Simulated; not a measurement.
## Debugging a many-body input for LiH (Fm-3m)

Aim: the G0W0 gap of LiH (Fm-3m). The first input has a fault.

Method: G0W0 on PBE, plane waves, PAW.

The database entry behind the starting cell differs from later determinations by our own check (the deuteride, about 0.2 % short), so it need not match the best structure at ambient conditions.

### 1. Set-up

Symmetry: Fm-3m, No. 225, cubic system. Conventional cell: a = 4.074 Å, b = 4.074 Å, c = 4.074 Å, α = 90.00°, β = 90.00°, γ = 90.00°. Nearest to Li lie 6 H at 2.04 Å. Nearest to H lie 6 Li at 2.04 Å. Farther neighbours are not listed.

The cell and positions come from the Crystallography Open Database and are kept as given unless a step says otherwise. The default PAW set here is soft_2. Its files were made with PBE.

### 2. First try

Contents of input.yaml:

```yaml
crystal:
  lattice:
    - [0.0, 2.03675, 2.03675]
    - [2.03675, 0.0, 2.03675]
    - [2.03675, 2.03675, 0.0]
  atoms:
    - { symbol: Li, position: [0.0, 0.0, 0.0] }
    - { symbol: H, position: [0.5, 0.5, 0.5] }
kpoints:
  mp_grid: { grid: [6, 6, 6] }
hamiltonian:
  xc: pbe
scf:
  occupations: { method: fixed }
gw:
  n_empty_bands: 27
  ecut_chi: 10
  qp_bands: [v2, c2]
  qp_kpoints: band_edges
  screening: { model: contour_deformation }
```

Started as:

```bash
$ dft run input.yaml --threads 3 --pin off --max-ram 92160MiB --backend cuda --events-out ev --progress --plain --runs-dir out --devices 1 --max-vram 13GiB  # rebuilt from the run's record
```

Numbers of over 12 decimals in the logs are rounded to 6 here.

The program printed:

```text
GPUs: using 1 of 1 available (devices: 1).
Engine: dft, x86_64-unknown-linux-gnu
Pseudopotentials: kind: paw
Pseudopotential: Li, paw, valence charge 3, recommended cutoff 420 eV (normal), Li.paw
Pseudopotential: H, paw, valence charge 1, recommended cutoff 420 eV (normal), H.paw
Functional definition: PBE
  parameter kappa = 0.804
  parameter beta = 0.066725
  exchange = pbe_x(kappa = kappa, mu = beta*pi^2/3)
  correlation = pbe_c(beta = beta)
device memory: the entry about to start is reckoned to put 0.3 GiB on a device that reports 37.2 GiB free (of which the cap on the GPU budget leaves the run 13.0 GiB)
GPU FFT provider: cuFFT
GPU libraries: cuBLAS 13.8.2, cuFFT 12.4.0, cuSOLVER 12.3.4
Crystal: 2 atoms, lattice volume = 16.898 Å³
Basis set: ecut = 420 eV, 331 PW (Γ)
Bands: 6, of which v1, the nominal top of the filled ones, is band 2 counted from 1 (1 counted from 0)
Symmetry: 48 space group operations
Space group: Fm-3m (ITA 225), of the structure as read, at distance tolerance 2.6e-5 Å
k-points: 16 of 216
Non-local potential: Li, projectors of the file, l = 0: 3, l = 1: 2, l = 2: 1
Non-local potential: H, projectors of the file, l = 0: 2, l = 1: 1
PAW form: soft (Blöchl's): semilocal exchange-correlation on the pseudo side does not see the compensation charge
PAW one-centre angular grid: Li, 110 points (default); XC on 64 Gauss nodes
PAW one-centre angular grid: H, 110 points (default); XC on 64 Gauss nodes
Initial density: superposition of atomic densities (neutral atoms: chi_scale 0, normalization atom), corrected by the library's trained network
Initial wavefunctions: pseudopotential atomic-orbital guess
GPU buffer pool allocated for 8000 grid points (all kernels)
GPU transforms: local potential and band sums: pruned to the plane-wave sphere, on 18×20×20
Functional: x = pbe(κ = 0.804, μ = 0.219515), c = pbe(β = 0.066725)
SCF iter   1: F=—  HF=-221.386512 eV  |F-HF|=—  |Δ(HF+E_count)|=         —  Δρ=8.47e-4  dr2=5.58e-5  ethr=1.77e-3  ⟨swp⟩=4.0  Hψ=746  notcnv=0  defer=22
preconditioner: auto → none  [insulator: Δε(μ)=3.006 eV  Ē_g=13.708 eV  n_scr=0 (ndim 8)  ℏωp=12.8 eV  f_vac=0.000  ε∞_Penn≈1.9]
SCF iter   2: F=—  HF=-221.386540 eV  |F-HF|=—  |Δ(HF+E_count)|=   2.74e-5  Δρ=3.70e-4  dr2=9.58e-6  ethr=1.40e-6  ⟨swp⟩=2.0  Hψ=259  notcnv=0  defer=27
SCF iter   3: F=—  HF=-221.386558 eV  |F-HF|=—  |Δ(HF+E_count)|=   1.88e-5  Δρ=5.34e-5  dr2=3.03e-7  ethr=2.39e-7  ⟨swp⟩=2.0  Hψ=146  notcnv=0  defer=27
iter 4 did not close the SCF: its close was put off for the readings that it lacked (scf_convergence_deferred on its scf_iter line)
SCF iter   4: F=-221.386559 eV  HF=-221.386559 eV  |F-HF|=3.27e-10  |Δ(HF+E_count)|=   7.41e-7  Δρ=3.25e-6  dr2=7.24e-10  ethr=7.59e-9  ⟨swp⟩=2.0  Hψ=112  notcnv=0  defer=27
iter 5 did not close the SCF: its close was put off for the readings that it lacked (scf_convergence_deferred on its scf_iter line)
SCF iter   5: F=-221.386559 eV  HF=-221.386559 eV  |F-HF|=3.24e-11  |Δ(HF+E_count)|=  9.62e-11  Δρ=5.31e-7  dr2=4.01e-11  ethr=1.81e-11  ⟨swp⟩=2.0  Hψ=127  notcnv=0  defer=27
SCF iter   6: F=-221.386559 eV  HF=-221.386559 eV  |F-HF|=2.84e-13  |Δ(HF+E_count)|=  4.02e-11  Δρ=9.18e-8  dr2=1.45e-12  ethr=1.00e-12  ⟨swp⟩=3.2  Hψ=481  notcnv=0
SCF 1 converged in 6 iterations: F = -221.386559 eV  dr2 = 1.45e-12
[...]
device memory: the entry about to start is reckoned to put 0.4 GiB on a device that reports 36.3 GiB free (of which the cap on the GPU budget leaves the run 13.0 GiB)
NSCF: frozen V_eff on 16 k-points, pencils in batches of 32, up to order 24
[...]
device memory: the entry about to start is reckoned to put 0.7 GiB on a device that reports 35.8 GiB free (of which the cap on the GPU budget leaves the run 13.0 GiB)
NSCF: frozen V_eff on 16 k-points
G₀W₀ screening: q 1/16
[... further progress lines ...]
device memory: the entry about to start is reckoned to put 0.2 GiB on a device that reports 36.1 GiB free (of which the cap on the GPU budget leaves the run 13.0 GiB)
NSCF: frozen V_eff on 1 k-points
device memory: the entry about to start is reckoned to put 0.2 GiB on a device that reports 36.1 GiB free (of which the cap on the GPU budget leaves the run 13.0 GiB)
NSCF: frozen V_eff on 1 k-points
SCF converged after 6 iterations
Free energy (F): -221.386559 eV
Harris-Foulkes:  -221.386559 eV  (|F-HF|=2.84e-13)
Internal energy: -221.386559 eV  (E = F + TS)
E sigma→0 (E₀):  -221.386559 eV
Fermi energy:    0.486615 eV
--- Per-component energies (eV) ---
  E_band       = -91.085351
  E_kinetic    = 35.610486
  E_local      = -126.384971  (includes V_loc(G=0)·N_el)
  E_nonlocal   = -31.778319
  E_hartree    = 35.369673
  E_xc         = -20.075558
  E_vxc        = -25.909943  (∫ρ·V_xc dr)
  E_paw        = -21.533923  (= ΣΔE_a)
  E_vpaw       = -13.360923  (= ΣTr[D̂ρ^β])
  E_aug_tail   = -0.001032  (compensation charges beyond the density's cutoff)
  E_ewald      = -92.592916
  E_smearing   = -0.000000  (= −TS)
  E_closure    = 0.000000  (closes the sum)
  Σ components = -221.386559   (vs F -221.386559, Δ=0.00e0)
--- Band table (eV; the first three rows and the last of 16) ---
  k-point 0: bands = ["-43.8346", "-4.7725", "15.9654", "17.8816", "17.8816", "17.8816"]
  k-point 1: bands = ["-43.8250", "-4.2936", "12.6082", "16.0174", "17.0993", "17.0993"]
  k-point 2: bands = ["-43.8058", "-3.0064", "7.6144", "14.3573", "16.4977", "16.4977"]
  k-point 15: bands = ["-43.7842", "0.3317", "4.4917", "7.4119", "11.6767", "17.4415"]
--- G₀W₀: contour deformation, 6 samples at zero and on the imaginary axis and 6 off it, 216 q-points, 27 empty bands' worth ---
  eigenvalues of the whole cell's RPA ε∞ on this k-mesh (on a slab, of 1 + 4πα/V) = 4.5894, 4.5894, 4.5894; static W/v taken at q = 0 is 0.217893
  bands read: the sum over 29 bands ends inside a degenerate multiplet in 5 slots, whose members it reads at an even weight; the widest, k=0: bands 29 to 31 (counted from 1) at 1/3 each
  gw.qp_kpoints: band_edges: 4 of 16 stored k-points solved, in 1 pass; an edge of the gap read off the rows below is read off those points alone
    valence top: of the k-points left out ik 10 came nearest to being solved in a further pass, in band 2 (counted from 1, as in the quasiparticle table): it holds the edge there only if its correction is more favourable than any solved in that band by at least 1.020 eV; those differ by 0.122 eV
    conduction bottom: of the k-points left out ik 10 came nearest to being solved in a further pass, in band 3 (counted from 1, as in the quasiparticle table): it holds the edge there only if its correction is more favourable than any solved in that band by at least 1.642 eV; those differ by 0.120 eV
  `?` marks the rows in doubt; gw_qp.tsv's column doubts and the gw_qp event give each row's grounds
    ik  band        ε_KS         Σx   Σc(E_QP)       V_xc       Z   E_QP_lin       E_QP  E_QP is
     3     1    -43.7962   -44.6433     8.7074   -28.9166  0.7483   -52.1886   -50.8153  root ?
     3     2     -2.0030   -14.3557     3.4325   -10.0584  0.7648    -2.8861    -2.8678  root
     3     3      5.2774    -4.1800    -3.3904    -8.4763  0.8032     6.1979     6.1832  root
     3     4     13.7398    -3.6065    -5.0962    -9.9175  0.7638    15.0624    14.9546  root ?
    11     1    -43.7872   -44.6619     8.7092   -28.9339  0.7484   -52.1839   -50.8058  root ?
    11     2     -0.5315   -14.2012     2.8417   -10.5845  0.7890    -1.3178    -1.3064  root
    11     3      5.4773    -3.1246    -3.4895    -7.6399  0.8018     6.5230     6.5031  root
    11     4      7.5748    -4.0403    -3.7417    -8.7983  0.7853     8.6176     8.5911  root
    12     1    -43.7844   -44.6691     8.7095   -28.9389  0.7484   -52.1837   -50.8051  root ?
    12     2      0.4866   -14.6836     2.5925   -11.3458  0.8021    -0.2679    -0.2587  root
    12     3      3.5049    -3.6287    -3.0597    -7.6097  0.8116     4.4393     4.4261  root
    12     4     11.0677    -2.6164    -4.3306    -8.1689  0.7559    12.3017    12.2896  root
    15     1    -43.7842   -44.6683     8.7085   -28.9395  0.7485   -52.1826   -50.8045  root ?
    15     2      0.3317   -14.5565     2.6376   -11.1757  0.8001    -0.4209    -0.4115  root
    15     3      4.4917    -3.3645    -3.2819    -7.6245  0.8075     5.4861     5.4698  root
    15     4      7.4119    -2.7986    -3.8264    -7.6980  0.7866     8.5128     8.4848  root
```

Run time: 7.8 s. Hardware: 1 × NVIDIA H100 80GB HBM3 (shared by 6 runs) with 3 threads of AMD EPYC 7R13 (Zen 3), shared host; peak memory 0.99 GiB.

**Diagnosis.**

The run ended normally, though the input holds a fault or crude settings.

The fault: screening cutoff of 10 eV. Nearly all local fields and short-range correlation are left out.

It printed a gap of 4.68 eV, which is an artefact of the settings.

### 3. A better input

G0W0 replaces the xc potential by the self-energy, built once from these orbitals. Only a window of levels is corrected, while the sums run over the empty bands that the input names.

Changes to input.yaml since step 2:

```diff
@@ -15,4 +15,4 @@
 gw:
-  n_empty_bands: 27
-  ecut_chi: 10
+  n_empty_bands: 50
+  ecut_chi: 120
   qp_bands: [v2, c2]
```

The program printed:

```text
GPUs: using 1 of 1 available (devices: 1).
[...]
GPU FFT provider: cuFFT
GPU libraries: cuBLAS 13.8.2, cuFFT 12.4.0, cuSOLVER 12.3.4
Crystal: 2 atoms, lattice volume = 16.898 Å³
Basis set: ecut = 420 eV, 331 PW (Γ)
Bands: 6, of which v1, the nominal top of the filled ones, is band 2 counted from 1 (1 counted from 0)
Symmetry: 48 space group operations
[...]
k-points: 16 of 216
[...]
GPU buffer pool allocated for 8000 grid points (all kernels)
[...]
SCF iter   1: F=—  HF=-221.386512 eV  |F-HF|=—  |Δ(HF+E_count)|=         —  Δρ=8.47e-4  dr2=5.58e-5  ethr=1.77e-3  ⟨swp⟩=4.0  Hψ=746  notcnv=0  defer=22
[...]
SCF iter   6: F=-221.386559 eV  HF=-221.386559 eV  |F-HF|=2.84e-13  |Δ(HF+E_count)|=  4.02e-11  Δρ=9.18e-8  dr2=1.45e-12  ethr=1.00e-12  ⟨swp⟩=3.2  Hψ=481  notcnv=0
SCF 1 converged in 6 iterations: F = -221.386559 eV  dr2 = 1.45e-12
[...]
11     1    -43.7872   -44.6619     8.9680   -28.9339  0.7445   -51.5498   -50.5471  root ?
    11     2     -0.5315   -14.2012     2.3142   -10.5845  0.7489    -1.8715    -1.8340  root
    11     3      5.4773    -3.1246    -3.9529    -7.6399  0.7887     6.0453     6.0397  root
    11     4      7.5748    -4.0403    -4.2246    -8.7983  0.7679     8.1154     8.1082  root
    12     1    -43.7844   -44.6691     8.9688   -28.9389  0.7445   -51.5490   -50.5458  root ?
    12     2      0.4866   -14.6836     2.0492   -11.3458  0.7575    -0.8340    -0.8019  root
    12     3      3.5049    -3.6287    -3.4865    -7.6097  0.7986     4.0029     3.9993  root
    12     4     11.0677    -2.6164    -4.8597    -8.1689  0.7490    11.7677    11.7606  root
    15     1    -43.7842   -44.6683     8.9677   -28.9395  0.7445   -51.5481   -50.5453  root ?
    15     2      0.3317   -14.5565     2.0935   -11.1757  0.7562    -0.9883    -0.9556  root
    15     3      4.4917    -3.3645    -3.7256    -7.6245  0.7946     5.0307     5.0261  root
    15     4      7.4119    -2.7986    -4.3134    -7.6980  0.7729     8.0056     7.9978  root
[key lines of the parts left out:]
SCF converged after 6 iterations
Free energy (F): -221.386559 eV
Fermi energy:    0.486615 eV
```

Run time: 7.5 s. Hardware: 1 × NVIDIA H100 80GB HBM3 (shared by 6 runs) with 3 threads; peak memory 0.99 GiB.

Numbers from this step:

```yaml
bands_summed: 52
rpa_eps_infinity_on_this_mesh_eigenvalues: 4.186, 4.186, 4.186
plane_waves_in_the_screening_matrix: 59
q_points_in_the_mesh: 216
g0w0_gap_on_the_mesh: 4.801 eV
k_of_the_valence_top: 0, -0.5, -0.5
k_of_the_conduction_bottom: 0, -0.5, -0.5
starting_gap_on_the_mesh: 3.018 eV
z_at_the_valence_top: 0.7575
z_at_the_conduction_bottom: 0.7986
least_direct_g0w0_gap_on_the_computed_points: 4.801 eV
```

The gap on the mesh goes from 3.02 eV to 4.80 eV, a correction of +1.78 eV. Between the two edge states, bare exchange in place of the xc potential would open the gap by 7.32 eV, and correlation takes back 5.54 eV.

### 4. Outcome

```json
{"first try": "converged after 7.8 s", "better run": "G0W0 gap on the mesh 4.80 eV (6×6×6 mesh, 50 empty bands, screening to 120 eV)"}
```

In words: The second run differs in: empty bands and screening cutoff (eV). Bands and cutoff are finite, so the gap is not at the basis limit. The miss can reach some tenths of an eV and take either sign; the mesh is an error of its own.

[Paths, hosts, dates, memory and timing lines, banners, echoed tables and standing remarks are left out of the program output.]

[Logs are printed without paths, hosts, clocks, repeated set-up lines and the standing remarks that a program may print on its own settings, such as how far it seeks lower states.]

[Runs of the session that timed out or met a known fault of the program may be left out.]

[Cells called generated may have been cut or substituted from an entry of the Crystallography Open Database or the Materials Project.]

[Hosts, paths, dates, database ids (printed as entryN), source tags and the programs' standing remarks are cut or masked in the printed files.]
